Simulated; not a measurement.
# SrC2 (I4/mmm): phonon inputs changed, part 2 of 3

Aim: a phonon run on SrC2 (I4/mmm) at the usual settings, then tests of other inputs against it.

DFT LDA, scalar-relativistic, plane waves, PAW.

So far, highest frequency on the path or at a solved wavevector (cm⁻¹): step 3 (response at finite wavevector) 1898.

### 4. Test: a larger cell

The change under test: a larger cell. A larger cell should soften most modes. Against the base run the input also has its own field response in place of the typed tensors and a cap on SCF iterations.

input.yaml reads:

```yaml
crystal:
  lattice:
    - [-2.1154522019, 2.1154522019, 3.5426875834]
    - [2.1154522019, -2.1154522019, 3.5426875834]
    - [2.1154522019, 2.1154522019, -3.5426875834]
  atoms:
    - { symbol: Sr, position: [0.0, 0.0, 0.0] }
    - { symbol: C, position: [0.4063730015, 0.4063730015, 0.0] }
    - { symbol: C, position: [0.5936269985, 0.5936269985, 0.0] }
kpoints:
  mp_grid: { grid: [12, 12, 12] }
hamiltonian:
  xc: lda
scf:
  occupations: { method: fixed }
  max_iter: 70
output:
  eigenvalues: true
phonons:
  method: dfpt
  dielectric: true
  rigid_motions: translations
  qmesh: [2, 2, 2]
  temperatures: { t_max: 1000, t_step: 50 }
  qpath:
    path:
      - [[0.0, 0.0, 0.0], [0.0, 0.0, 0.5], [0.25, 0.25, 0.25], [0.0, 0.5, 0.0], [0.0, 0.0, 0.0], [0.5, 0.5, -0.5], [0.33914166, 0.66085834, -0.33914166]]
      - [[-0.33914166, 0.33914166, 0.33914166], [0.0, 0.0, 0.0]]
      - [[0.0, 0.0, 0.5], [-0.17828333, 0.17828333, 0.5]]
      - [[0.5, 0.5, -0.17828333], [0.5, 0.5, -0.5]]
    npoints: 10
```

Run with:

```console
$ dft run input.yaml --threads 4 --pin off --max-ram 7168MiB --backend cpu --events-out ev --progress --plain --runs-dir out
```

Numbers of over 12 decimals in the logs are rounded to 6 here.

The program printed:

```text
[...]
Crystal: 3 atoms, lattice volume = 63.416 Å³
Basis set: ecut = 420 eV, 1239 PW (Γ), exchange–correlation on 64×64×64 points (8 copies of the dense FFT grid, shifted against one another)
Bands: 13, of which v1, the nominal top of the filled ones, is band 9 counted from 1 (8 counted from 0)
Symmetry: 16 space group operations
k-points: 476 of 1728 (irreducible under 2 space group operations, time reversal used)
[...]
SCF iter   1: F=—  HF=-3929.529476 eV  |F-HF|=—  |Δ(HF+E_count)|=         —  Δρ=6.02e-3  dr2=2.12e-2  ethr=1.77e-3  ⟨swp⟩=5.1  Hψ=36294  notcnv=0  defer=600
[...]
SCF iter   8: F=-3929.522742 eV  HF=-3929.522742 eV  |F-HF|=2.27e-12  |Δ(HF+E_count)|=  1.41e-11  Δρ=7.89e-8  dr2=2.89e-12  ethr=1.00e-12  ⟨swp⟩=9.8  Hψ=42740  notcnv=0
SCF 1 converged in 8 iterations: F = -3929.522742 eV  dr2 = 2.89e-12
[...]
SCF converged after 8 iterations
Free energy (F): -3929.522742 eV
[...]
Internal energy: -3929.522742 eV  (E = F + TS)
E sigma→0 (E₀):  -3929.522742 eV
Fermi energy:    3.642783 eV
[...]
--- Band table (eV; the first three rows and the last of 476) ---
  k-point 0: bands = [... 5 lower, 1.0892, 1.6195, 2.9639, 2.9639, 6.9134, 6.9134, 7.9462, 8.4501]
  k-point 1: bands = [... 5 lower, 1.0427, 1.5956, 2.8408, 2.9195, 6.7461, 7.1414, 8.1725, 8.6960]
  k-point 2: bands = [... 5 lower, 0.9339, 1.5126, 2.6843, 2.8188, 6.3497, 7.7712, 8.7955, 9.1591]
  k-point 475: bands = [... 5 lower, -0.1358, 2.5985, 2.5985, 3.6388, 6.8750, 8.7518, 9.7979, 9.7979]
[...]
ASR residual: 9.046e-5 → 0.000e0 eV/Å²; symmetrization residual: 2.286e-6 eV/Å²
  ASR residual per site (eV/Å²): 9.05e-5 6.12e-5 6.12e-5
  Γ frequencies (cm⁻¹): 0.00 0.00 0.00 137.17 137.17 157.15 430.20 430.20 1497.91
  ε∞ (high-frequency dielectric tensor):
        3.335006    -0.000000     0.000000
        0.000000     3.335006     0.000000
        0.000000    -0.000000     4.172297
  ε⁰ (static dielectric tensor: ions relaxed, cell fixed):
       15.872902    -0.000000    -0.000000
       -0.000000    15.872902     0.000000
       -0.000000     0.000000    11.891698
  ε⁰ − ε∞ (ionic part):
       12.537896    -0.000000    -0.000000
       -0.000000    12.537896     0.000000
       -0.000000     0.000000     7.719401
[...]
Born effective charges Z* (e; rows j = field, columns β = displacement):
    site 0:
         2.39409    0.00000    0.00000
         0.00000    2.39409   -0.00000
         0.00000    0.00000    2.15228
    site 1:
        -1.19704    0.00000   -0.00000
        -0.00000   -1.19704    0.00000
         0.00000   -0.00000   -1.07614
    site 2:
        -1.19704    0.00000    0.00000
         0.00000   -1.19704   -0.00000
        -0.00000    0.00000   -1.07614
  Z* charge neutrality: 9.836e-6 e pre-enforcement
  k-mesh period / interband length: 50.8 Å / 1.42 Å = 35.86 at k = (-0.5000, -0.5000, -0.5000), direct gap 3.236 eV — 14 or more, which is no proof of convergence
  optical modes at Γ without the LO–TO term, one row a degenerate level:
      ω (cm⁻¹)  modes    IR ((D/Å)²/amu)
        137.17      2            14.0277
        157.15      1             5.6686
        430.20      2             0.0000
       1497.91      1             0.0000
  optical modes at Γ + LO–TO along q̂ = [1.0000, 0.0000, 0.0000]:
      ω (cm⁻¹)  modes    IR ((D/Å)²/amu)
        137.17      1             7.0139
        157.15      1             5.6686
        299.24      1             7.0139
        430.20      2             0.0000
       1497.91      1             0.0000
  optical modes at Γ + LO–TO along q̂ = [0.0000, 1.0000, 0.0000]:
      ω (cm⁻¹)  modes    IR ((D/Å)²/amu)
        137.17      1             7.0139
        157.15      1             5.6686
        299.24      1             7.0139
        430.20      2             0.0000
       1497.91      1             0.0000
  optical modes at Γ + LO–TO along q̂ = [0.0000, 0.0000, 1.0000]:
      ω (cm⁻¹)  modes    IR ((D/Å)²/amu)
        137.17      2            14.0277
        265.31      1             5.6686
        430.20      2             0.0000
       1497.91      1             0.0000
--- Phonons (arbitrary-q DFPT): 4 irreducible q on the 2×2×2 mesh ---
[...]
interpolated dispersion: 95 rows × 9 modes
[...]
zero-point energy: 0.195373 eV/cell   skipped modes (ω ≤ 0): 3   left out of the sums: 4.68e-5 of the cell's modes: C_V's classical limit lies that fraction below 3 k_B per atom; for a crystal, a wire or a layer, F and S can be off by more, and a phonons.interpolated_qmesh denser along its periods is the remedy for the sampling
```

Wall time 2.7 min (4 threads of Arm Neoverse V1, shared host); peak memory 1.6 GiB.

The run finished. A setting was moved off its sound value on purpose, so it serves as a test and not as the result.

The fault put into the input: a cell 6 % too long on each side.

### 5. Test: Fermi-Dirac smearing 0.25 eV

The change under test: Fermi-Dirac smearing 0.25 eV. Smearing changes how the states near the Fermi level or the gap screen a displacement. Against the base run the input also has no typed dielectric and Born tensors.

input.yaml, as its differences from that of step 4:

```diff
@@ -2,5 +2,5 @@
   lattice:
-    - [-2.1154522019, 2.1154522019, 3.5426875834]
-    - [2.1154522019, -2.1154522019, 3.5426875834]
-    - [2.1154522019, 2.1154522019, -3.5426875834]
+    - [-1.9957096244, 1.9957096244, 3.3421580975]
+    - [1.9957096244, -1.9957096244, 3.3421580975]
+    - [1.9957096244, 1.9957096244, -3.3421580975]
   atoms:
@@ -14,4 +14,3 @@
 scf:
-  occupations: { method: fixed }
-  max_iter: 70
+  occupations: { method: fermi_dirac, width: 0.25 }
 output:
@@ -20,4 +19,2 @@
   method: dfpt
-  dielectric: true
-  rigid_motions: translations
   qmesh: [2, 2, 2]
```

The program printed:

```text
[...]
band count auto-derived: 14 (N_el = 18.0; filled up to band 9; 13 by the electrons, moments and atoms)
[...]
Crystal: 3 atoms, lattice volume = 53.245 Å³
Basis set: ecut = 420 eV, 1039 PW (Γ), exchange–correlation on 60×60×60 points (8 copies of the dense FFT grid, shifted against one another)
Bands: 14, of which v1, the nominal top of the filled ones, is band 9 counted from 1 (8 counted from 0)
Symmetry: 16 space group operations
k-points: 163 of 1728
[...]
SCF iter   1: F=—  HF=-3929.954672 eV  |F-HF|=—  |Δ(HF+E_count)|=         —  Δρ=6.47e-3  dr2=2.02e-2  ethr=1.77e-3  ⟨swp⟩=6.4  Hψ=15799  notcnv=0
[...]
SCF iter   9: F=-3929.947235 eV  HF=-3929.947235 eV  |F-HF|=3.64e-12  |Δ(HF+E_count)|=  1.32e-11  Δρ=6.69e-8  dr2=4.18e-12  ethr=1.00e-12  ⟨swp⟩=6.9  Hψ=9837  notcnv=0
SCF 1 converged in 9 iterations: F = -3929.947235 eV  dr2 = 4.18e-12
[...]
iter 1 solved again at ethr=2.59e-6 eV; its pass at ethr=3.10e-3 eV (dr2=4.66e-4 eV) is discarded
SCF iter   1: F=—  HF=-3929.947236 eV  |F-HF|=—  |Δ(HF+E_count)|=         —  Δρ=2.66e-6  dr2=1.97e-9  ethr=2.59e-6  ⟨swp⟩=4.3  Hψ=22861  notcnv=0
eigensolver tolerance schedule: the retry pair's looser diagonalisation over-reported the residual by 235921.82 of it (diagonalisation noise at an unbounded share of the residual, at the tolerance the schedule requests for it); recorded, not acted on — ethr = c·dr2/N_el stays at c = 1.0e-1
[...]
SCF iter   2: F=—  HF=-3929.947235 eV  |F-HF|=—  |Δ(HF+E_count)|=   7.19e-7  Δρ=1.68e-6  dr2=1.10e-9  ethr=1.10e-11  ⟨swp⟩=4.9  Hψ=6724  notcnv=0
[...]
SCF iter  12: F=-3929.947235 eV  HF=-3929.947235 eV  |F-HF|=0.00e0  |Δ(HF+E_count)|=  9.09e-13  Δρ=1.20e-9  dr2=3.58e-16  ethr=1.00e-12  ⟨swp⟩=1.8  Hψ=5514  notcnv=0
SCF 2 converged in 12 iterations: F = -3929.947235 eV  dr2 = 3.58e-16
Bands: 13, of which v1, the nominal top of the filled ones, is band 9 counted from 1 (8 counted from 0)
k-points: 476 of 1728 (irreducible under 2 space group operations, time reversal used)
[...]
SCF iter   6: F=-3929.942418 eV  HF=-3929.942418 eV  |F-HF|=4.09e-12  |Δ(HF+E_count)|=  1.77e-11  Δρ=3.05e-7  dr2=2.17e-11  ethr=1.00e-12  ⟨swp⟩=5.4  Hψ=34039  notcnv=0
SCF 3 converged in 6 iterations: F = -3929.942418 eV  dr2 = 2.17e-11
[...]
SCF converged after 9 iterations
Free energy (F): -3929.947235 eV
[...]
Internal energy: -3929.923870 eV  (E = F + TS)
E sigma→0 (E₀):  -3929.935552 eV
Entropy (-TS):   -0.023365 eV (-7.788 meV/atom)
Fermi energy:    6.074244 eV
[...]
--- Band table (eV; the first three rows and the last of 163) ---
  k-point 0: bands = [... 5 lower, 2.7216, 2.9115, 4.1959, 4.1959, 8.4320, 8.4320, 9.5315, 10.6617, ... 1 higher]
  k-point 1: bands = [... 5 lower, 2.6931, 2.8451, 4.0265, 4.1473, 8.2237, 8.7212, 9.8094, 10.9352, ... 1 higher]
  k-point 2: bands = [... 5 lower, 2.5769, 2.6985, 3.8266, 4.0422, 7.7394, 9.5092, 10.5739, 11.4010, ... 1 higher]
  k-point 162: bands = [... 5 lower, 1.4781, 3.8179, 3.8179, 5.0683, 8.2341, 11.3461, 11.9851, 11.9851, ... 1 higher]
[...]
ASR residual: 3.290e-5 → 0.000e0 eV/Å²; symmetrization residual: 6.508e-7 eV/Å²
  ASR residual per site (eV/Å²): 2.79e-5 3.29e-5 3.29e-5
  Γ frequencies (cm⁻¹): 0.00 0.00 0.00 207.61 207.61 244.55 244.55 254.72 1888.59
  Unit cell's response to a homogeneous field, on a k mesh of 12×12×12: 2 representative field directions (Σ response iterations 15)
  ε∞ (high-frequency dielectric tensor):
        3.556690     0.000000     0.000000
        0.000000     3.556690     0.000000
        0.000000    -0.000000     4.325403
  ε⁰ (static dielectric tensor): not given — the deck does not say what the cell's rigid motions are, and on a molecule in a box or a wire the rigid rotations would enter the sum over the modes at Γ. For a crystal or a slab, whose only rigid motions are the translations, set phonons.rigid_motions: translations.
  Born effective charges Z* (e; rows j = field, columns β = displacement):
    site 0:
         2.43738    0.00000    0.00000
         0.00000    2.43738    0.00000
         0.00000    0.00000    2.15173
    site 1:
        -1.21869    0.00000    0.00000
        -0.00000   -1.21869    0.00000
        -0.00000    0.00000   -1.07586
    site 2:
        -1.21869    0.00000   -0.00000
        -0.00000   -1.21869   -0.00000
         0.00000    0.00000   -1.07586
  Z* charge neutrality: 1.134e-5 e pre-enforcement
[...]
optical modes at Γ without the LO–TO term, one row a degenerate level:
      ω (cm⁻¹)  modes    IR ((D/Å)²/amu)
        207.61      2            14.5397
        244.55      2             0.0000
        254.72      1             5.6657
       1888.59      1             0.0000
  optical modes at Γ + LO–TO along q̂ = [1.0000, 0.0000, 0.0000]:
      ω (cm⁻¹)  modes    IR ((D/Å)²/amu)
        207.61      1             7.2698
        244.55      2             0.0000
        254.72      1             5.6657
        353.52      1             7.2698
       1888.59      1             0.0000
  optical modes at Γ + LO–TO along q̂ = [0.0000, 1.0000, 0.0000]:
      ω (cm⁻¹)  modes    IR ((D/Å)²/amu)
        207.61      1             7.2698
        244.55      2             0.0000
        254.72      1             5.6657
        353.52      1             7.2698
       1888.59      1             0.0000
  optical modes at Γ + LO–TO along q̂ = [0.0000, 0.0000, 1.0000]:
      ω (cm⁻¹)  modes    IR ((D/Å)²/amu)
        207.61      2            14.5397
        244.55      2             0.0000
        342.57      1             5.6657
       1888.59      1             0.0000
--- Phonons (arbitrary-q DFPT): 4 irreducible q on the 2×2×2 mesh ---
[...]
interpolated dispersion: 95 rows × 9 modes
[...]
```

Elapsed: 2.4 min, on 4 threads; peak memory 1.4 GiB; 9.2 min of CPU time.

This step gave:

| Quantity | Value |
| --- | --- |
| gap on the k-mesh | 1.284 eV |
| sum-rule residual before enforcement | 3.29e-5 eV/Å² |
| miss of the charge sum rule | 1.13e-5 e |
| lowest frequency on the path | -119.0 cm⁻¹ |
| highest frequency on the path or at a solved wavevector | 1897 cm⁻¹ |
| highest optical mode at the zone centre (no LO-TO term) | 1889 cm⁻¹ |
| lowest optical zone-centre mode | 207.6 cm⁻¹ |
| top of the zone-centre spectrum with the field | 1889 cm⁻¹ |
| lowest mode on the q mesh (acoustic modes at Γ apart) | -119.0 cm⁻¹ |

Frequencies (cm⁻¹) solved at each irreducible wavevector; negative means imaginary. Frequencies by wavevector, by row:

```tsv
q in reciprocal lattice units	star	mode 1	mode 2	mode 3	mode 4	mode 5	mode 6	mode 7	mode 8	mode 9
0 0 0	1	0	0	0	207.6	207.6	244.6	244.6	254.7	1889
0 0 -0.5	2	-119	60.9	103.5	134.2	220.2	257.6	282.6	288.6	1892
0 -0.5 0	4	96.8	106.5	136	165	234.4	239.9	244.8	311	1891
-0.5 -0.5 -0.5	1	43.9	43.9	72.3	72.3	119.7	248.5	248.5	261.4	1897
```

Without the LO-TO term. Patterns of degenerate modes are one choice out of their space. Modes at Γ, with each element's share of the kinetic energy:

```tsv
mode	frequency (cm⁻¹)	symmetry	Sr %	C %
1	0.0	acoustic	78	22
2	0.0	acoustic	78	22
3	0.0	acoustic	78	22
4	207.6	Eu	22	78
5	207.6	Eu	22	78
6	244.6	Eg	0	100
7	244.6	Eg	0	100
8	254.7	A2u	22	78
9	1888.6	A1g	0	100
```

With Fermi-Dirac smearing 0.25 eV the modes on the same q mesh, paired by rank, move by up to 12.9 cm⁻¹.

### 6. Test: response accuracy low

The change under test: response accuracy low. The key sets when the response loops end. Against the base run the input also has its own field response in place of the typed tensors.

input.yaml, as its differences from that of step 5:

```diff
@@ -14,3 +14,3 @@
 scf:
-  occupations: { method: fermi_dirac, width: 0.25 }
+  occupations: { method: fixed }
 output:
@@ -19,2 +19,4 @@
   method: dfpt
+  dielectric: true
+  rigid_motions: translations
   qmesh: [2, 2, 2]
@@ -28 +30,2 @@
     npoints: 10
+  response_accuracy: low
```

The program printed:

```text
[...]
Crystal: 3 atoms, lattice volume = 53.245 Å³
Basis set: ecut = 420 eV, 1039 PW (Γ), exchange–correlation on 60×60×60 points (8 copies of the dense FFT grid, shifted against one another)
Bands: 13, of which v1, the nominal top of the filled ones, is band 9 counted from 1 (8 counted from 0)
Symmetry: 16 space group operations
k-points: 476 of 1728 (irreducible under 2 space group operations, time reversal used)
[...]
SCF iter   1: F=—  HF=-3929.949249 eV  |F-HF|=—  |Δ(HF+E_count)|=         —  Δρ=6.40e-3  dr2=1.87e-2  ethr=1.77e-3  ⟨swp⟩=5.1  Hψ=36305  notcnv=0  defer=690
[...]
SCF iter   7: F=-3929.942418 eV  HF=-3929.942418 eV  |F-HF|=2.18e-11  |Δ(HF+E_count)|=   1.55e-9  Δρ=5.16e-7  dr2=8.12e-11  ethr=1.00e-12  ⟨swp⟩=9.3  Hψ=50153  notcnv=0
SCF 1 converged in 7 iterations: F = -3929.942418 eV  dr2 = 8.12e-11
[...]
Bands: 10, of which v1, the nominal top of the filled ones, is band 9 counted from 1 (8 counted from 0)
k-points: 159 of 1728
[...]
Eigensolver: Dense (159 Hₖ)
SCF iter   1: F=—  HF=-3929.943900 eV  |F-HF|=—  |Δ(HF+E_count)|=         —  Δρ=2.64e-4  dr2=6.44e-6  ethr=1.00e-1
[...]
SCF iter   4: F=-3929.943902 eV  HF=-3929.943902 eV  |F-HF|=4.96e-11  |Δ(HF+E_count)|=   8.36e-8  Δρ=2.50e-6  dr2=1.21e-9  ethr=2.10e-9
SCF 1 converged in 4 iterations: F = -3929.943902 eV  dr2 = 1.21e-9
[...]
SCF converged after 7 iterations
Free energy (F): -3929.942418 eV
[...]
Internal energy: -3929.942418 eV  (E = F + TS)
E sigma→0 (E₀):  -3929.942418 eV
Fermi energy:    5.107367 eV
[...]
--- Band table (eV; the first three rows and the last of 476) ---
  k-point 0: bands = [... 5 lower, 2.7291, 2.9196, 4.2023, 4.2023, 8.4347, 8.4347, 9.5300, 10.6625]
  k-point 1: bands = [... 5 lower, 2.7003, 2.8532, 4.0329, 4.1535, 8.2263, 8.7242, 9.8080, 10.9361]
  k-point 2: bands = [... 5 lower, 2.5832, 2.7063, 3.8335, 4.0482, 7.7418, 9.5128, 10.5728, 11.4016]
  k-point 475: bands = [... 5 lower, 1.4843, 3.8239, 3.8239, 5.0781, 8.2331, 11.3468, 11.9908, 11.9908]
[...]
ASR residual: 6.743e-4 → 0.000e0 eV/Å²; symmetrization residual: 1.756e-5 eV/Å²
  ASR residual per site (eV/Å²): 6.74e-4 1.47e-4 1.47e-4
  Γ frequencies (cm⁻¹): 0.00 0.00 0.00 206.76 206.76 244.94 244.94 253.70 1891.61
  ε∞ (high-frequency dielectric tensor):
        3.556768     0.000000    -0.000000
        0.000000     3.556768    -0.000000
       -0.000000    -0.000000     4.325367
  ε⁰ (static dielectric tensor: ions relaxed, cell fixed):
       10.367359     0.000000    -0.000000
        0.000000    10.367359    -0.000000
       -0.000000    -0.000000     7.851070
  ε⁰ − ε∞ (ionic part):
        6.810591     0.000000    -0.000000
        0.000000     6.810591    -0.000000
       -0.000000    -0.000000     3.525703
[...]
Born effective charges Z* (e; rows j = field, columns β = displacement):
    site 0:
         2.43712    0.00000   -0.00000
         0.00000    2.43712   -0.00000
        -0.00000   -0.00000    2.15160
    site 1:
        -1.21856   -0.00000    0.00000
        -0.00000   -1.21856    0.00000
         0.00000    0.00000   -1.07580
    site 2:
        -1.21856   -0.00000    0.00000
        -0.00000   -1.21856    0.00000
        -0.00000   -0.00000   -1.07580
  Z* charge neutrality: 7.427e-4 e pre-enforcement
  solved inside a basis spanned on kpoints, on 12×12×12 k-points, its susceptibility summed on 14×14×16: ε∞ is read to err by 1.1e-2, Z* by 1.1e-2 e (field_mesh: kpoints solves on kpoints); Z* is corrected for what the basis lacks
  optical modes at Γ without the LO–TO term, one row a degenerate level:
      ω (cm⁻¹)  modes    IR ((D/Å)²/amu)
        206.76      2            14.5365
        244.94      2             0.0000
        253.70      1             5.6650
       1891.61      1             0.0000
  optical modes at Γ + LO–TO along q̂ = [1.0000, 0.0000, 0.0000]:
      ω (cm⁻¹)  modes    IR ((D/Å)²/amu)
        206.76      1             7.2683
        244.94      2             0.0000
        253.70      1             5.6650
        352.99      1             7.2683
       1891.61      1             0.0000
  optical modes at Γ + LO–TO along q̂ = [0.0000, 1.0000, 0.0000]:
      ω (cm⁻¹)  modes    IR ((D/Å)²/amu)
        206.76      1             7.2683
        244.94      2             0.0000
        253.70      1             5.6650
        352.99      1             7.2683
       1891.61      1             0.0000
  optical modes at Γ + LO–TO along q̂ = [0.0000, 0.0000, 1.0000]:
      ω (cm⁻¹)  modes    IR ((D/Å)²/amu)
        206.76      2            14.5365
        244.94      2             0.0000
        341.80      1             5.6650
       1891.61      1             0.0000
--- Phonons (arbitrary-q DFPT): 4 irreducible q on the 2×2×2 mesh ---
[...]
interpolated dispersion: 95 rows × 9 modes
[...]
```

Run time: 2.4 min. Hardware: 4 threads; peak memory 1.4 GiB; 9.2 min of CPU time.

This step gave:

| Item | Value |
| --- | --- |
| gap on the k-mesh | 1.276 eV |
| sum-rule residual before enforcement | 6.74e-4 eV/Å² |
| miss of the charge sum rule | 7.43e-4 e |
| estimated error of the dielectric tensor | 0.01099 |
| estimated error of the Born charges | 0.01092 e |
| lowest frequency on the path | -130.4 cm⁻¹ |
| highest frequency on the path or at a solved wavevector | 1898 cm⁻¹ |
| highest optical mode at the zone centre (no LO-TO term) | 1892 cm⁻¹ |
| lowest optical zone-centre mode | 206.8 cm⁻¹ |
| mean static dielectric constant | 9.529 |
| top of the zone-centre spectrum with the field | 1892 cm⁻¹ |
| lowest mode on the q mesh (acoustic modes at Γ apart) | -130.4 cm⁻¹ |

Frequencies (cm⁻¹) solved at each irreducible wavevector; negative means imaginary. Frequencies by wavevector, by row:

```tsv
q in reciprocal lattice units	star	mode 1	mode 2	mode 3	mode 4	mode 5	mode 6	mode 7	mode 8	mode 9
0 0 0	1	0	0	0	206.8	206.8	244.9	244.9	253.7	1892
0 0 -0.5	2	-130.4	60.1	103.5	134.3	219.4	256.8	283.3	291.3	1894
0 -0.5 0	4	96.8	103.3	135.9	161.9	234.8	244.7	244.8	311.8	1893
-0.5 -0.5 -0.5	1	31	31	72	72	119.8	249	249	261.3	1898
```

Without the LO-TO term. Patterns of degenerate modes are one choice out of their space. Modes at Γ, with each element's share of the kinetic energy:

```tsv
mode	frequency (cm⁻¹)	symmetry	Sr %	C %
1	0.0	acoustic	78	22
2	0.0	acoustic	78	22
3	0.0	acoustic	78	22
4	206.8	Eu	22	78
5	206.8	Eu	22	78
6	244.9	Eg	0	100
7	244.9	Eg	0	100
8	253.7	A2u	22	78
9	1891.6	A1g	0	100
```

With response accuracy low the modes on the same q mesh, paired by rank, move by less than 0.1 cm⁻¹.

(Continued in part 3 of 3.)

[Logs are printed without paths, hosts, clocks, repeated set-up lines and the standing remarks that a program may print on its own settings, such as how far it seeks lower states.]

[Hosts, paths, dates, database ids (printed as entryN), source tags and the programs' standing remarks are cut or masked in the printed files.]
